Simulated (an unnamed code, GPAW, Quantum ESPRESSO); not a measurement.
# Bands by layer and vacuum level of monolayer T-TiS2, part 5 of 7

Wanted: the bands by layer, the work function or ionisation potential, and valence spectra of monolayer T-TiS2.

unnamed code, Quantum ESPRESSO 7.5 and GPAW 26.7.0; DFT, LDA, plane-wave PAW, default files, scalar-relativistic (the session's first sound run).

So far, gap on the k-mesh (eV): step 3 (relaxation, LDA) 0.119; step 4 (layer-resolved bands, DOS and potential, LDA) 0.119; step 5 (Quantum ESPRESSO: self-consistent run) 0.122.

### Step 8. Quantum ESPRESSO: bands

Level of this step: DFT, LDA, plane waves, ultrasoft GBRV pseudopotentials, scalar-relativistic (Quantum ESPRESSO).

The bands are solved at chosen points on the fixed potential, and their plane-wave coefficients give each state's share by layer.

bands.in reads:

```
&control
  calculation = 'bands'
  prefix = 'pes'
  outdir = './tmp'
  pseudo_dir = './pp'
  verbosity = 'high'
/
&system
  ibrav = 0
  nat = 3
  ntyp = 2
  ecutwfc = 40.0
  ecutrho = 200.0
  occupations = 'smearing'
  nbnd = 20
  smearing = 'fd'
  degauss = 0.00367
/
&electrons
  conv_thr = 3e-09
  mixing_beta = 0.3
  electron_maxstep = 120
  mixing_mode = 'local-TF'
  diago_full_acc = .true.
/
ATOMIC_SPECIES
S 32.0600 s_lda_v1.4.uspp.F.UPF
Ti 47.8670 ti_lda_v1.4.uspp.F.UPF
CELL_PARAMETERS angstrom
 3.420530109 -0.000000000 0.000000000
 -1.710265054 2.962265969 0.000000000
 0.000000000 0.000000000 17.829295546
ATOMIC_POSITIONS crystal
S 0.333333333 0.666666667 0.576513825
Ti 0.000000000 -0.000000000 0.499952070
S 0.666666667 0.333333333 0.423422602
K_POINTS crystal
48
 0.33333333 0.33333333 0.00000000 1
 0.31666667 0.31666667 0.00000000 1
 0.30000000 0.30000000 0.00000000 1
 0.28333333 0.28333333 0.00000000 1
 0.26666667 0.26666667 0.00000000 1
 0.25000000 0.25000000 0.00000000 1
 ! [... 40 more points ...]
 0.36666667 0.26666667 0.00000000 1
 0.35000000 0.30000000 0.00000000 1
```

The run is started by

```
OMP_NUM_THREADS=1 mpirun -n 8 pw.x -nk 8 -in bands.in > bands.out
```

What it wrote:

```text
[banner, memory and clock lines left out]
Program PWSCF v.7.5 starts

          URL

     Atomic positions and unit cell read from directory:
     ./tmp/pes.save/

     Message from routine setup:
     using ibrav=0 with symmetry is DISCOURAGED, use correct ibrav instead

     G-vector sticks info

     bravais-lattice index     =            0
     lattice parameter (alat)  =       6.4639  a.u.
     unit-cell volume          =    1219.1250 (a.u.)^3
     number of atoms/cell      =            3
     number of atomic types    =            2
     number of electrons       =        24.00
     number of Kohn-Sham states=           20
     kinetic-energy cutoff     =      40.0000  Ry
     charge density cutoff     =     200.0000  Ry
     Exchange-correlation=  SLA  PZ   NOGX NOGC
                           (   1   1   0   0   0   0   0)

     celldm(1)=   6.463865  celldm(2)=   0.000000  celldm(3)=   0.000000
     celldm(4)=   0.000000  celldm(5)=   0.000000  celldm(6)=   0.000000

     crystal axes: (cart. coord. in units of alat)
               a(1) = (   1.000000  -0.000000   0.000000 )
               a(2) = (  -0.500000   0.866025   0.000000 )
               a(3) = (   0.000000   0.000000   5.212436 )

     reciprocal axes: (cart. coord. in units 2 pi/alat)
               b(1) = (  1.000000  0.577350 -0.000000 )
               b(2) = (  0.000000  1.154701 -0.000000 )
               b(3) = ( -0.000000 -0.000000  0.191849 )

     PseudoPot. # 1 for S  read from file:
     ./pp/s_lda_v1.4.uspp.F.UPF
     Pseudo is Ultrasoft + core correction, Zval =  6.0
     Generated by new atomic code, or converted to UPF format
     Using radial grid of  907 points,  6 beta functions with:
                l(1) =   0
                l(2) =   0
                l(3) =   1
                l(4) =   1
                l(5) =   2
                l(6) =   2
     Q(r) pseudized with  8 coefficients,  rinner =    1.300   1.300   1.300
                                                       1.300   1.300

     PseudoPot. # 2 for Ti read from file:
     ./pp/ti_lda_v1.4.uspp.F.UPF
     Pseudo is Ultrasoft + core correction, Zval = 12.0
     Generated by new atomic code, or converted to UPF format
     Using radial grid of  851 points,  6 beta functions with:
                l(1) =   0
                l(2) =   0
                l(3) =   1
                l(4) =   1
                l(5) =   2
                l(6) =   2
     Q(r) pseudized with  6 coefficients,  rinner =    1.000   1.000   1.000
                                                       1.000   1.000

     atomic species   valence    mass     pseudopotential
     S                 6.00    32.06000     S ( 1.00)
     Ti               12.00    47.86700     Ti( 1.00)

      6 Sym. Ops. (no inversion) found

                                    s                        frac. trans.

      isym =  1     identity

 cryst.   s( 1) = (     1          0          0      )
                  (     0          1          0      )
                  (     0          0          1      )

 cart.    s( 1) = (  1.0000000 -0.0000000  0.0000000 )
                  (  0.0000000  1.0000000  0.0000000 )
                  (  0.0000000  0.0000000  1.0000000 )

      isym =  2     120 deg rotation - cryst. axis [0,0,1]

 cryst.   s( 2) = (     0          1          0      )
                  (    -1         -1          0      )
                  (     0          0          1      )

 cart.    s( 2) = ( -0.5000000 -0.8660254  0.0000000 )
                  (  0.8660254 -0.5000000  0.0000000 )
                  (  0.0000000  0.0000000  1.0000000 )

      isym =  3     120 deg rotation - cryst. axis [0,0,-1]

 cryst.   s( 3) = (    -1         -1          0      )
                  (     1          0          0      )
                  (     0          0          1      )

 cart.    s( 3) = ( -0.5000000  0.8660254  0.0000000 )
                  ( -0.8660254 -0.5000000  0.0000000 )
                  (  0.0000000  0.0000000  1.0000000 )

      isym =  4     inv. 180 deg rotation - cart. axis [1,0,0]

 cryst.   s( 4) = (    -1          0          0      )
                  (     1          1          0      )
                  (     0          0          1      )

 cart.    s( 4) = ( -1.0000000  0.0000000  0.0000000 )
                  (  0.0000000  1.0000000  0.0000000 )
                  (  0.0000000  0.0000000  1.0000000 )

      isym =  5     inv. 180 deg rotation - cryst. axis [0,1,0]

 cryst.   s( 5) = (     1          1          0      )
                  (     0         -1          0      )
                  (     0          0          1      )

 cart.    s( 5) = (  0.5000000  0.8660254  0.0000000 )
                  (  0.8660254 -0.5000000  0.0000000 )
                  (  0.0000000  0.0000000  1.0000000 )

      isym =  6     inv. 180 deg rotation - cryst. axis [1,1,0]

 cryst.   s( 6) = (     0         -1          0      )
                  (    -1          0          0      )
                  (     0          0          1      )

 cart.    s( 6) = (  0.5000000 -0.8660254  0.0000000 )
                  ( -0.8660254 -0.5000000  0.0000000 )
                  (  0.0000000  0.0000000  1.0000000 )

   Cartesian axes

     site n.     atom                  positions (alat units)
         1        S      tau(   1) = (  -0.0000000   0.5773503   3.0050416  )
         2        Ti     tau(   2) = (   0.0000000   0.0000000   2.6059684  )
         3        S      tau(   3) = (   0.5000000   0.2886751   2.2070634  )

   Crystallographic axes

     site n.     atom                  positions (cryst. coord.)
         1        S      tau(   1) = (  0.3333333  0.6666667  0.5765138  )
         2        Ti     tau(   2) = (  0.0000000  0.0000000  0.4999521  )
         3        S      tau(   3) = (  0.6666667  0.3333333  0.4234226  )

     number of k points=    48  Fermi-Dirac smearing, width (Ry)=  0.0037
                       cart. coord. in units 2pi/alat
        k(    1) = (   0.3333333   0.5773503   0.0000000), wk =   0.0416667
        k(    2) = (   0.3166667   0.5484828   0.0000000), wk =   0.0416667
        k(    3) = (   0.3000000   0.5196152   0.0000000), wk =   0.0416667
        k(    4) = (   0.2833333   0.4907477   0.0000000), wk =   0.0416667
        k(    5) = (   0.2666667   0.4618802   0.0000000), wk =   0.0416667
        k(    6) = (   0.2500000   0.4330127   0.0000000), wk =   0.0416667
        k(    7) = (   0.2333333   0.4041452   0.0000000), wk =   0.0416667
        k(    8) = (   0.2166667   0.3752777   0.0000000), wk =   0.0416667
        k(    9) = (   0.2000000   0.3464102   0.0000000), wk =   0.0416667
        k(   10) = (   0.1833333   0.3175426   0.0000000), wk =   0.0416667
        k(   11) = (   0.1666667   0.2886751   0.0000000), wk =   0.0416667
        k(   12) = (   0.1500000   0.2598076   0.0000000), wk =   0.0416667
        k(   13) = (   0.1333333   0.2309401   0.0000000), wk =   0.0416667
        k(   14) = (   0.1166667   0.2020726   0.0000000), wk =   0.0416667
        k(   15) = (   0.1000000   0.1732051   0.0000000), wk =   0.0416667
        k(   16) = (   0.0833333   0.1443376   0.0000000), wk =   0.0416667
[...]
cryst. coord.
[...]
k(   41) = (   0.4666667   0.0666667   0.0000000), wk =   0.0416667
        k(   42) = (   0.4500000   0.1000000   0.0000000), wk =   0.0416667
        k(   43) = (   0.4333333   0.1333333   0.0000000), wk =   0.0416667
        k(   44) = (   0.4166667   0.1666667   0.0000000), wk =   0.0416667
        k(   45) = (   0.4000000   0.2000000   0.0000000), wk =   0.0416667
        k(   46) = (   0.3833333   0.2333333   0.0000000), wk =   0.0416667
        k(   47) = (   0.3666667   0.2666667   0.0000000), wk =   0.0416667
        k(   48) = (   0.3500000   0.3000000   0.0000000), wk =   0.0416667

     Dense  grid:    58297 G-vectors     FFT dimensions: (  30,  30, 160)

     Smooth grid:    41565 G-vectors     FFT dimensions: (  27,  27, 135)

     Check: negative core charge=   -0.000001

     The potential is recalculated from file :
     ./tmp/pes.save/charge-density

     negative rho (up, down):  3.756E-03 0.000E+00
     Starting wfcs are   18 randomized atomic wfcs +    2 random wfcs

     Band Structure Calculation
     Davidson diagonalization with overlap

     Computing kpt #:     1  of     6 on this pool

     Computing kpt #:     2  of     6 on this pool

     Computing kpt #:     3  of     6 on this pool

     Computing kpt #:     4  of     6 on this pool

     Computing kpt #:     5  of     6 on this pool

     Computing kpt #:     6  of     6 on this pool

     ethr =  1.25E-11,  avg # of iterations = 72.6

     End of band structure calculation

          k = 0.3333 0.5774 0.0000 (  5208 PWs)   bands (ev):

   -58.7063 -35.3179 -35.3178 -35.2535 -13.5153 -13.5135  -5.9687  -5.9672
    -5.8016  -4.2785  -4.0301  -4.0297  -0.7418  -0.0714  -0.0709   1.6315
     1.6319   6.0066   6.6725   6.6741

          k = 0.3167 0.5485 0.0000 (  5190 PWs)   bands (ev):

   -58.7063 -35.3244 -35.3106 -35.2536 -13.5218 -13.5173  -6.0545  -5.9826
    -5.6717  -4.3095  -4.0511  -3.9739  -0.7414  -0.0799  -0.0724   1.5125
     1.7672   6.0056   6.5167   6.7279

          k = 0.3000 0.5196 0.0000 (  5186 PWs)   bands (ev):

   -58.7065 -35.3295 -35.3031 -35.2539 -13.5487 -13.5235  -6.1510  -5.9922
    -5.4794  -4.3612  -4.0988  -3.8621  -0.7364  -0.0960  -0.0866   1.4108
     1.9102   6.0077   6.2686   6.7897

          k = 0.2833 0.4907 0.0000 (  5198 PWs)   bands (ev):

   -58.7068 -35.3329 -35.2957 -35.2545 -13.5975 -13.5327  -6.1999  -5.9973
    -5.2834  -4.3972  -4.1749  -3.7254  -0.7272  -0.1177  -0.1100   1.3295
     2.0423   6.0117   6.0263   6.8507

          k = 0.2667 0.4619 0.0000 (  5190 PWs)   bands (ev):

   -58.7073 -35.3344 -35.2883 -35.2555 -13.6684 -13.5453  -6.1957  -5.9981
    -5.0932  -4.4043  -4.2782  -3.5739  -0.7219  -0.1440  -0.1290   1.2677
     2.1452   5.8201   6.0045   6.9005

          k = 0.2500 0.4330 0.0000 (  5179 PWs)   bands (ev):

   -58.7079 -35.3338 -35.2811 -35.2566 -13.7602 -13.5612  -6.1388  -5.9938
    -4.9153  -4.4046  -4.3776  -3.4121  -0.7329  -0.1749  -0.1259   1.2221
     2.2023   5.6600   5.9584   6.8751

          k = 0.2333 0.4041 0.0000 (  5181 PWs)   bands (ev):

   -58.7086 -35.3312 -35.2742 -35.2580 -13.8705 -13.5804  -6.0325  -5.9826
    -4.7570  -4.5464  -4.3157  -3.2442  -0.7655  -0.2101  -0.0921   1.1902
     2.2029   5.5420   5.8376   6.6634

          k = 0.2167 0.3753 0.0000 (  5181 PWs)   bands (ev):

   -58.7094 -35.3266 -35.2679 -35.2594 -13.9955 -13.6026  -5.9616  -5.8834
    -4.7146  -4.6037  -4.2199  -3.0747  -0.8122  -0.2491  -0.0352   1.1725
     2.1458   5.4468   5.6343   6.4385

          k = 0.2000 0.3464 0.0000 (  5199 PWs)   bands (ev):

[...]
2.0400   5.3453   5.3815   6.2127

          k = 0.1833 0.3175 0.0000 (  5215 PWs)   bands (ev):

[...]
1.9016   5.1144   5.2145   5.9782

          k = 0.1667 0.2887 0.0000 (  5233 PWs)   bands (ev):

[...]
1.7503   4.8530   5.0516   5.7420

          k = 0.1500 0.2598 0.0000 (  5241 PWs)   bands (ev):

[...]
1.6072   4.6064   4.8686   5.5124

          k = 0.1333 0.2309 0.0000 (  5251 PWs)   bands (ev):

[...]
1.4944   4.3791   4.6805   5.2944

          k = 0.1167 0.2021 0.0000 (  5253 PWs)   bands (ev):

[...]
1.6077   4.1730   4.4988   5.0906

          k = 0.1000 0.1732 0.0000 (  5247 PWs)   bands (ev):

[...]
1.7404   3.9893   4.3310   4.9027

          k = 0.0833 0.1443 0.0000 (  5249 PWs)   bands (ev):

[...]
1.8637   3.8285   4.1820   4.7324

[...]
k = 0.4667 0.3464 0.0000 (  5176 PWs)   bands (ev):

[...]
2.4323   4.7600   4.9540   6.3398

          k = 0.4500 0.3753 0.0000 (  5182 PWs)   bands (ev):

[...]
2.3881   4.9983   5.1186   6.5393

          k = 0.4333 0.4041 0.0000 (  5188 PWs)   bands (ev):

[...]
2.3248   5.2659   5.3202   6.8123

          k = 0.4167 0.4330 0.0000 (  5196 PWs)   bands (ev):

[...]
2.2421   5.5314   5.5418   6.9149

          k = 0.4000 0.4619 0.0000 (  5210 PWs)   bands (ev):

   -58.7069 -35.3434 -35.2843 -35.2547 -13.6141 -13.5225  -6.5789  -5.8620
    -4.9313  -4.4846  -4.0572  -3.7169  -0.8811  -0.1499  -0.0620   1.4565
     2.1409   5.7231   5.8185   6.8035

          k = 0.3833 0.4907 0.0000 (  5204 PWs)   bands (ev):

   -58.7066 -35.3378 -35.2930 -35.2542 -13.5779 -13.5184  -6.4311  -5.8932
    -5.1876  -4.4373  -4.0582  -3.8066  -0.8057  -0.1133  -0.0796   1.4259
     2.0238   5.8710   6.0936   6.7013

          k = 0.3667 0.5196 0.0000 (  5194 PWs)   bands (ev):

   -58.7064 -35.3316 -35.3017 -35.2538 -13.5465 -13.5153  -6.2680  -5.9225
    -5.4407  -4.3766  -4.0431  -3.9042  -0.7622  -0.0864  -0.0840   1.4485
     1.8954   5.9618   6.3607   6.6435

          k = 0.3500 0.5485 0.0000 (  5188 PWs)   bands (ev):

   -58.7063 -35.3249 -35.3102 -35.2536 -13.5240 -13.5137  -6.0962  -5.9478
    -5.6659  -4.3124  -4.0299  -3.9925  -0.7448  -0.0782  -0.0724   1.5205
     1.7620   5.9997   6.5903   6.6387

     XML data file, pseudopotentials, collected wavefunctions

```

A(k,E), total over k along the path and E. Zero: valence-band maximum.

Ten even steps from '_' (0.0 eV⁻¹) to '@' (5.1 eV⁻¹), each cell a mean:
```
==----::::::==**++--..______..--------::____________::----==
______......________________________________________________
____________..________________________......________________
####******++--------::______::--==**++++++++**********######
----------::----====----------==--..__________________::----
__________::::::----++********==----::____________::--..____
______________________::##--________..------------__________
____________________::==..====..____________________________
__________::----==####..__..**##**++==..____________________
______..--..__..--::__::--::__::__::--++**++==--::__________
__::--::____::::--______________::________::----++**==--..__
@@##++----==----________________..::______________..--==%%@@
__..::++**==::------==******==----==**==******++******--..__
__..--..__::--__..--::______::--..__..--..____________--..__
==--..__::++****++..____________==**==----------------::--==
++******==::____..------::------..__..--..____________::++++
________________________________________::--..____::----____
____________________________________________::----..________
____________________________________________________________
____________________________________________________________
____________________________________________________________
____________________________________________________________
```
Columns: k along the path (Å⁻¹) from 0 to 2.90; rows upwards: E (eV) from -7.68 to 3.30.

Peaks of A(k,E) at the labelled points: for each region the eleven nearest the zero at most, each over 6 % of that point's highest, and the highest may be left out; weight and spread sum the levels within three half widths or 0.3 eV, so near peaks share levels. Peaks of the spectral function, the first 40 of 61 rows:

```csv
point,weight on,E (eV),A (1/eV),weight near the peak,rms spread of levels (eV)
K,total,-4.28,12.88,3,0.078
K,total,-4.1,7.312,3,0.078
K,total,-2.58,6.88,3,0.117
K,total,-2.34,12.81,3,0.117
K,total,0.96,6.374,1,0
K,total,1.62,12.66,2,0
K,total,3.32,12.45,2,0
K,top,-4.28,3.885,0.956,0.08
K,top,-4.1,2.537,0.956,0.08
K,top,-2.58,2.791,0.994,0.123
K,top,-2.34,3.741,0.994,0.123
K,top,0.96,0.484,0.075,0
K,top,1.62,1.504,0.238,0
K,top,3.32,2.465,0.396,0
K,middle,-4.28,2.637,0.529,0.068
K,middle,-4.12,0.922,0.529,0.068
K,middle,-2.34,3.65,0.622,0.063
K,middle,0.96,3.908,0.613,0
K,middle,1.62,8.045,1.272,0
K,middle,3.32,5.571,0.895,0
Γ,total,-4.62,6.198,1,0
Γ,total,-3,12.41,2,0
Γ,total,-1.3,6.212,1,0
Γ,total,0,12.99,2,0
Γ,total,0.36,12.99,2,0
Γ,total,1.18,6.337,1,0
Γ,top,-4.62,1.655,0.267,0
Γ,top,-3,2.614,0.421,0
Γ,top,-1.3,1.925,0.31,0
Γ,top,0,5.078,0.795,0
Γ,top,0.36,1.084,0.154,0
Γ,top,1.18,1.485,0.235,0
Γ,middle,-4.62,2.248,0.363,0
Γ,middle,-3,4.763,0.768,0
Γ,middle,-1.3,1.07,0.171,0
Γ,middle,0,0.857,0.11,0
Γ,middle,0.36,7.986,1.252,0
Γ,middle,1.18,1.786,0.28,0
M,total,-5.32,6.382,1,0
M,total,-4.06,6.341,1,0
```

Levels are drawn here with a half width of 0.05 eV, so heights of A(k,E) don't compare between steps with other widths.

(Continued in part 6 of 7.)

[Logs are printed without paths, hosts, clocks, repeated set-up lines and the standing remarks that a program may print on its own settings, such as how far it seeks lower states.]

[Hosts, paths, dates, database ids (printed as entryN), source tags and the programs' standing remarks are cut or masked in the printed files.]

[Maps of the electrostatic potential energy from the unnamed code leave out the sawtooth potential of an applied field or a dipole correction, so their vacuum need not be flat; work functions include it.]
